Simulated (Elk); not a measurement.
# Magnetic state of LaCrAsO from several starts

Aim: find out whether LaCrAsO carries moments, and which collinear order costs least.

Main program and level: Elk 11.2.3 (patched build); PBE; all-electron APW+lo, Dirac cores, scalar-relativistic bands.

### Step 1. The starting structure

Symmetry: P4/nmm, No. 129, tetragonal system. Conventional cell: a = 4.041 Å, b = 4.041 Å, c = 8.986 Å, α = 90.00°, β = 90.00°, γ = 90.00°. Nearest to La lie 4 O at 2.36 Å. Nearest to Cr lie 4 As at 2.49 Å. Nearest to As lie 4 Cr at 2.49 Å. Nearest to O lie 4 La at 2.36 Å. Farther neighbours and most contacts between anions are not listed.

As a file:

```cif
data_structure
_symmetry_space_group_name_H-M 'P4/nmm:1'
_symmetry_Int_Tables_number 129
_cell_length_a 4.0412
_cell_length_b 4.0412
_cell_length_c 8.9863
_cell_angle_alpha 90.000
_cell_angle_beta 90.000
_cell_angle_gamma 90.000
_cell_volume 146.76
loop_
_atom_site_label
_atom_site_type_symbol
_atom_site_symmetry_multiplicity
_atom_site_Wyckoff_symbol
_atom_site_fract_x
_atom_site_fract_y
_atom_site_fract_z
_atom_site_occupancy
La1 La 2 c 0.50000 0.00000 0.13650 1
Cr1 Cr 2 b 0.00000 0.00000 0.50000 1
As1 As 2 c 0.50000 0.00000 0.66250 1
O1 O 2 a 0.00000 0.00000 0.00000 1
```

### Step 2. Start 1: ferro ++

The parallel start comes first: it fits the smallest cell, keeps the most symmetry and shows whether parallel moments form.

Moments are seeded by fields in the spheres (the last three columns under atoms), set against the wanted direction and reduced each loop.

Contents of elk.in:

```
tasks
  0
  33
  73

xctype
  20

rgkmax
  7.0

nempty
  8

swidth
  0.003675

reducebf
  0.5

epsengy
  1e-05

maxscl
  100

lmaxi
  3

spinpol
  .true.

sppath
  './'

avec
  7.63676121484 0.00000000000 0.00000000000
  0.00000000000 7.63676121484 0.00000000000
  0.00000000000 0.00000000000 16.98164587372

atoms
  4
  'La.in'
  2
  0.5000000000 0.0000000000 0.1365000000   0.000000 0.000000 0.000000
  0.0000000000 0.5000000000 0.8635000000   0.000000 0.000000 0.000000
  'Cr.in'
  2
  0.0000000000 0.0000000000 0.5000000000   0.000000 0.000000 -0.125000
  0.5000000000 0.5000000000 0.5000000000   0.000000 0.000000 -0.125000
  'As.in'
  2
  0.5000000000 0.0000000000 0.6625000000   0.000000 0.000000 0.000000
  0.0000000000 0.5000000000 0.3375000000   0.000000 0.000000 0.000000
  'O.in'
  2
  0.0000000000 0.0000000000 0.0000000000   0.000000 0.000000 0.000000
  0.5000000000 0.5000000000 0.0000000000   0.000000 0.000000 0.000000

ngridk
  8 8 4

plot3d
  0 0 0
  1 0 0
  0 1 0
  0 0 1
  21 21 45
```

Command:

```sh
$ OMP_NUM_THREADS=4 elk
```

Numbers of over 12 decimals in the logs are rounded to 6 here.

The program printed:

```text
Warning(init1): few empty states an atom for a second variation :    8.000000000
 they are its basis, with spin, DFT+U, afieldc (12 by default), in Hartree-Fock and RDMFT; 30 and more for pressures
Warning(gndstate): core states of species 1 leak from the muffin-tin :   0.4096810132E-03
Warning(gndstate): core states of species 3 leak from the muffin-tin :   0.2197655093E-03

--- INFO.OUT ---
┌─────────────────────────┐
│ Elk code version 11.2.3 │
└─────────────────────────┘

All units are atomic (Hartree, Bohr, etc.)

┌─────────────────────────────────────────────────┐
│ Ground-state run starting from atomic densities │
└─────────────────────────────────────────────────┘

Lattice vectors :
   7.636761215       0.000000000       0.000000000
   0.000000000       7.636761215       0.000000000
   0.000000000       0.000000000       16.98164587

Reciprocal lattice vectors :
  0.8227552401       0.000000000       0.000000000
   0.000000000      0.8227552401       0.000000000
   0.000000000       0.000000000      0.3699986064

Unit cell volume      :    990.3716566
Brillouin zone volume :   0.2504617451

Muffin-tin inner radius fraction :   0.1000000000E-01

Nuclei treated as point charges

Species : 1 (La)
 parameters loaded from : La.in
 name : lanthanum
 nuclear charge    :   -57.00000000
 electronic charge :    57.00000000
 atomic mass :    253209.2366
 muffin-tin radius :    2.688543336
 number of radial points in muffin-tin :   1393
 inner part over the whole radius :   0.9924899435E-02
 number on inner part of muffin-tin    :    995
 approximate nuclear radius :   0.9226798129E-04
 number of mesh points to nuclear radius :    506
 atomic positions (lattice), magnetic fields (Cartesian) :
  1 :   0.25000000  0.25000000  0.13650000    0.00000000  0.00000000  0.00000000
  2 :  -0.25000000 -0.25000000 -0.13650000    0.00000000  0.00000000  0.00000000

Species : 2 (Cr)
 parameters loaded from : Cr.in
 name : chromium
 nuclear charge    :   -24.00000000
 electronic charge :    24.00000000
 atomic mass :    94783.09202
 muffin-tin radius :    2.330576736
 number of radial points in muffin-tin :    993
 inner part over the whole radius :   0.9943926300E-02
 number on inner part of muffin-tin    :    699
 approximate nuclear radius :   0.6987106690E-04
 number of mesh points to nuclear radius :    329
 atomic positions (lattice), magnetic fields (Cartesian) :
  1 :  -0.25000000  0.25000000  0.50000000    0.00000000  0.00000000 -0.12500000
  2 :   0.25000000 -0.25000000  0.50000000    0.00000000  0.00000000 -0.12500000

Species : 3 (As)
 parameters loaded from : As.in
 name : arsenic
 nuclear charge    :   -33.00000000
 electronic charge :    33.00000000
 atomic mass :    136573.7220
 muffin-tin radius :    2.330576736
 number of radial points in muffin-tin :    993
 inner part over the whole radius :   0.9947309502E-02
 number on inner part of muffin-tin    :    702
 approximate nuclear radius :   0.7712558785E-04
 number of mesh points to nuclear radius :    342
 atomic positions (lattice), magnetic fields (Cartesian) :
  1 :   0.25000000  0.25000000 -0.33750000    0.00000000  0.00000000  0.00000000
  2 :  -0.25000000 -0.25000000  0.33750000    0.00000000  0.00000000  0.00000000

Species : 4 (O)
 parameters loaded from : O.in
 name : oxygen
 nuclear charge    :   -8.000000000
 electronic charge :    8.000000000
 atomic mass :    29165.12205
 muffin-tin radius :    1.728349288
 number of radial points in muffin-tin :    593
 inner part over the whole radius :   0.9838150659E-02
 number on inner part of muffin-tin    :    407
 approximate nuclear radius :   0.5115538663E-04
 number of mesh points to nuclear radius :    173
 atomic positions (lattice), magnetic fields (Cartesian) :
  1 :  -0.25000000  0.25000000  0.00000000    0.00000000  0.00000000  0.00000000
  2 :   0.25000000 -0.25000000  0.00000000    0.00000000  0.00000000  0.00000000

Total number of atoms per unit cell :    8
Total muffin-tin volume :    418.1575368
 ratio of muffin-tin to unit cell volume :   0.4222228434

Spin treatment :
 spin-polarised
 global magnetic field (Cartesian) :    0.000000000       0.000000000       0.000000000
 collinear magnetisation in z-direction

Number of Bravais lattice symmetries :   16
Number of crystal symmetries         :   16
Crystal has inversion symmetry
Real symmetric eigensolver will be used

k-point grid :      8     8     4
k-point offset :    0.000000000       0.000000000       0.000000000
k-point set is reduced with full crystal symmetry group
Total number of k-points :       45

Muffin-tin radius times maximum |G+k| :    7.000000000
 using average radius
Maximum |G+k| for APW functions       :    3.084364157
Maximum (1/2)|G+k|²                   :    4.756651128
Maximum |G| for potential and density :    12.00000000
Constant for pseudocharge density :    8
 order of it for each species :   15  15  15  15
 order of it for pair densities of each species (exact exchange by exxq0 0: 15) :   14  10  10   4
Radial integration step length :    1

G-vector grid sizes :     30    30    70
Number of G-vectors :    28993

Maximum angular momentum used for
 APW functions            :    8
 outer part of muffin-tin :    6
 inner part of muffin-tin :    3

Total nuclear charge    :   -244.0000000
Total core charge       :    152.0000000
Total valence charge    :    92.00000000
Total excess charge     :    0.000000000
Total electronic charge :    244.0000000

Effective Wigner radius, rₛ :   0.9895549655

Number of empty states         :     64
Total number of valence states :    222
Total number of core states    :    152

Third-order local-orbitals added for an l without core states : T
Total number of local-orbitals :    128

Exchange-correlation functional :     20     0     0
 Perdew-Burke-Ernzerhof, Phys. Rev. Lett. 77, 3865 (1996)
 gradient requirement :    1
 generalised gradient approximation (GGA)

Smearing type :    3
 Fermi-Dirac
Smearing width :   0.3675000000E-02
Effective electronic temperature (K) :    1160.473216

Mixing type :    3
 Broyden mixing, J. Phys. A: Math. Gen. 17, L317 (1984)

Kohn-Sham potential initialised from atomic data

┌──────────────────────────────┐
│ Self-consistent loop started │
└──────────────────────────────┘

┌─────────────────┐
│ Loop number : 1 │
└─────────────────┘

Energies :
 Fermi                       :     0.240514
 sum of occupied eigenvalues :     -14413.977558837
 electron kinetic            :      25077.374773930
 core electron kinetic       :      24383.481136430
 Coulomb                     :     -48156.432316085
 Coulomb potential           :     -38572.985292503
 nuclear-nuclear             :     -2521.1850750183
[...]
(states/Hartree/unit cell)

Estimated indirect band gap :   0.1457879040E-03
 from k-point 36 to k-point 41
Estimated direct band gap   :   0.7606363377E-03
 at k-point 36

Charges :
 core                        :    152.0000000
 valence                     :    92.00000000
 interstitial                :    12.90985084
 muffin-tins (core leakage)
  species : 1 (La)
   atom 1                    :    54.54782845     (  0.4149217203E-03)
   atom 2                    :    54.54782845     (  0.4149217203E-03)
  species : 2 (Cr)
   atom 1                    :    21.21070516     ( -0.2217799135E-06)
   atom 2                    :    21.21070516     ( -0.2217799135E-06)
  species : 3 (As)
   atom 1                    :    31.66388926     (  0.2231774961E-03)
   atom 2                    :    31.66388926     (  0.2231774961E-03)
  species : 4 (O)
   atom 1                    :    8.122651706     ( -0.2561866848E-06)
   atom 2                    :    8.122651706     ( -0.2561866848E-06)
 total in muffin-tins        :    231.0901492
 total calculated charge     :    243.9967144
 total charge                :    244.0000000
 error                       :   0.3285586569E-02

Moments :
 interstitial                :   0.2470114626
 muffin-tins
  species : 1 (La)
   atom 1                    :  -0.1587877316E-01
   atom 2                    :  -0.1587877316E-01
  species : 2 (Cr)
   atom 1                    :    1.178251425
   atom 2                    :    1.178251425
  species : 3 (As)
   atom 1                    :  -0.2743857474E-01
   atom 2                    :  -0.2743857474E-01
  species : 4 (O)
   atom 1                    :  -0.1469227844E-02
   atom 2                    :  -0.1469227844E-02
 total in muffin-tins        :    2.266929699
 total moment                :    2.513941162

RMS change in Kohn-Sham potential (target) :    3.148087461     (  0.1000000000E-05)
Absolute change in total energy (target)   :   0.7573010840     (  0.1000000000E-04)

[... loops 3 to 25 left out ...]

┌──────────────────┐
│ Loop number : 26 │
└──────────────────┘

Energies :
 Fermi                       :     0.312487
 sum of occupied eigenvalues :     -14382.841742151
 electron kinetic            :      25087.834592591
 core electron kinetic       :      24381.293247905
 Coulomb                     :     -48166.963935860
 Coulomb potential           :     -38570.229848119
 nuclear-nuclear             :     -2521.1850750183
 electron-nuclear            :     -52773.557222681
 Hartree                     :      7127.7783618397
 Madelung                    :     -28881.849011800
 xc potential                :     -900.25254562826
 xc effective B-field        :    -0.193942
 external B-field            :      0.000000
 exchange                    :     -678.76450439470
 correlation                 :     -12.238830582395
 electron entropic           :    -0.45559198190742E-02
 total energy                :     -23770.137234166
 (external B-field energy excluded from total)

Density of states at Fermi energy :    101.7012619
 (states/Hartree/unit cell)

Estimated indirect band gap :   0.4528578063E-03
 from k-point 8 to k-point 27
Estimated direct band gap   :   0.1932263984E-02
 at k-point 1

Charges :
 core                        :    152.0000000
 valence                     :    92.00000000
 interstitial                :    12.04693216
 muffin-tins (core leakage)
  species : 1 (La)
   atom 1                    :    54.42663677     (  0.4096810059E-03)
   atom 2                    :    54.42663677     (  0.4096810059E-03)
  species : 2 (Cr)
   atom 1                    :    22.57469648     ( -0.2217825550E-06)
   atom 2                    :    22.57469648     ( -0.2217825550E-06)
  species : 3 (As)
   atom 1                    :    31.44198286     (  0.2197655175E-03)
   atom 2                    :    31.44198286     (  0.2197655175E-03)
  species : 4 (O)
   atom 1                    :    7.533217816     ( -0.2552650411E-06)
   atom 2                    :    7.533217816     ( -0.2552650411E-06)
 total in muffin-tins        :    231.9530678
 total calculated charge     :    243.9969002
 total charge                :    244.0000000
 error                       :   0.3099824657E-02

Moments :
 interstitial                :   0.3470026834
 muffin-tins
  species : 1 (La)
   atom 1                    :  -0.8933480012E-02
   atom 2                    :  -0.8933480012E-02
  species : 2 (Cr)
   atom 1                    :    2.212133468
   atom 2                    :    2.212133468
  species : 3 (As)
   atom 1                    :  -0.8863871827E-01
   atom 2                    :  -0.8863871827E-01
  species : 4 (O)
   atom 1                    :   0.4638201113E-03
   atom 2                    :   0.4638201113E-03
 total in muffin-tins        :    4.230050179
 total moment                :    4.577052863

RMS change in Kohn-Sham potential (target) :   0.9318657709E-07 (  0.1000000000E-05)
Absolute change in total energy (target)   :   0.3591845598E-05 (  0.1000000000E-04)

Convergence targets achieved

┌──────────────────┐
│ Loop number : 27 │
└──────────────────┘

Energies :
 Fermi                       :     0.312487
 sum of occupied eigenvalues :     -14382.841752863
 electron kinetic            :      25087.834579841
 core electron kinetic       :      24381.293239694
 Coulomb                     :     -48166.963934711
 Coulomb potential           :     -38570.229851261
 nuclear-nuclear             :     -2521.1850750183
 electron-nuclear            :     -52773.557216941
 Hartree                     :      7127.7783572492
 Madelung                    :     -28881.849009080
 xc potential                :     -900.25254162976
 xc effective B-field        :    -0.193940
 external B-field            :      0.000000
 exchange                    :     -678.76450303041
 correlation                 :     -12.238830745500
 electron entropic           :    -0.45559537865282E-02
 total energy                :     -23770.137244599
 (external B-field energy excluded from total)

Density of states at Fermi energy :    101.7020927
 (states/Hartree/unit cell)

Estimated indirect band gap :   0.4534257027E-03
 from k-point 8 to k-point 27
Estimated direct band gap   :   0.1932271616E-02
 at k-point 1

Charges :
 core                        :    152.0000000
 valence                     :    92.00000000
 interstitial                :    12.04693237
 muffin-tins (core leakage)
  species : 1 (La)
   atom 1                    :    54.42663674     (  0.4096810132E-03)
   atom 2                    :    54.42663674     (  0.4096810132E-03)
  species : 2 (Cr)
   atom 1                    :    22.57469655     ( -0.2217820398E-06)
   atom 2                    :    22.57469655     ( -0.2217820398E-06)
  species : 3 (As)
   atom 1                    :    31.44198268     (  0.2197655093E-03)
   atom 2                    :    31.44198268     (  0.2197655093E-03)
  species : 4 (O)
   atom 1                    :    7.533217848     ( -0.2552652072E-06)
   atom 2                    :    7.533217848     ( -0.2552652072E-06)
 total in muffin-tins        :    231.9530676
 total calculated charge     :    243.9969002
 total charge                :    244.0000000
 error                       :   0.3099824044E-02

Moments :
 interstitial                :   0.3469984451
 muffin-tins
  species : 1 (La)
   atom 1                    :  -0.8933551945E-02
   atom 2                    :  -0.8933551945E-02
  species : 2 (Cr)
   atom 1                    :    2.212120583
   atom 2                    :    2.212120583
  species : 3 (As)
   atom 1                    :  -0.8863733860E-01
   atom 2                    :  -0.8863733860E-01
  species : 4 (O)
   atom 1                    :   0.4638377987E-03
   atom 2                    :   0.4638377987E-03
 total in muffin-tins        :    4.230027061
 total moment                :    4.577025506

┌──────────────────────────────┐
│ Self-consistent loop stopped │
└──────────────────────────────┘

Warning : core states of species 1 leak from the muffin-tin :   0.4096810132E-03

Warning : core states of species 3 leak from the muffin-tin :   0.2197655093E-03

Wrote STATE.OUT
```

Wall time 16 min (4 threads of Arm Neoverse V1, shared host); peak memory 0.84 GiB.

Spin moment in the muffin-tin sphere by atom:

| atom | spin moment in the muffin-tin sphere (μB) |
| --- | --- |
| La1 | -0.01 |
| La2 | -0.01 |
| Cr3 | 2.21 |
| Cr4 | 2.21 |
| As5 | -0.09 |
| As6 | -0.09 |
| O7 | 0.00 |
| O8 | 0.00 |

Read from the output:

```
density of states at the Fermi level : 3.737 states/eV/cell
moment between the spheres           : 0.3470 μB
magnetization                        : 4.577 μB
final state                          : ferromagnetic
```

After 27 cycles the largest moment stands at 2.21 μB.

(Continued in part 2 of 2.)

[Logs and program files are shortened in this print: banners, set-up blocks, solver, clock and traceback lines can be left out without a mark of their own.]

[Logs are printed without paths, hosts, clocks, repeated set-up lines and the standing remarks that a program may print on its own settings, such as how far it seeks lower states.]

[Hosts, paths, dates, database ids (printed as entryN), source tags and the programs' standing remarks are cut or masked in the printed files.]

[Where a cell is said to come from a database of computed structures, the database is the Materials Project.]
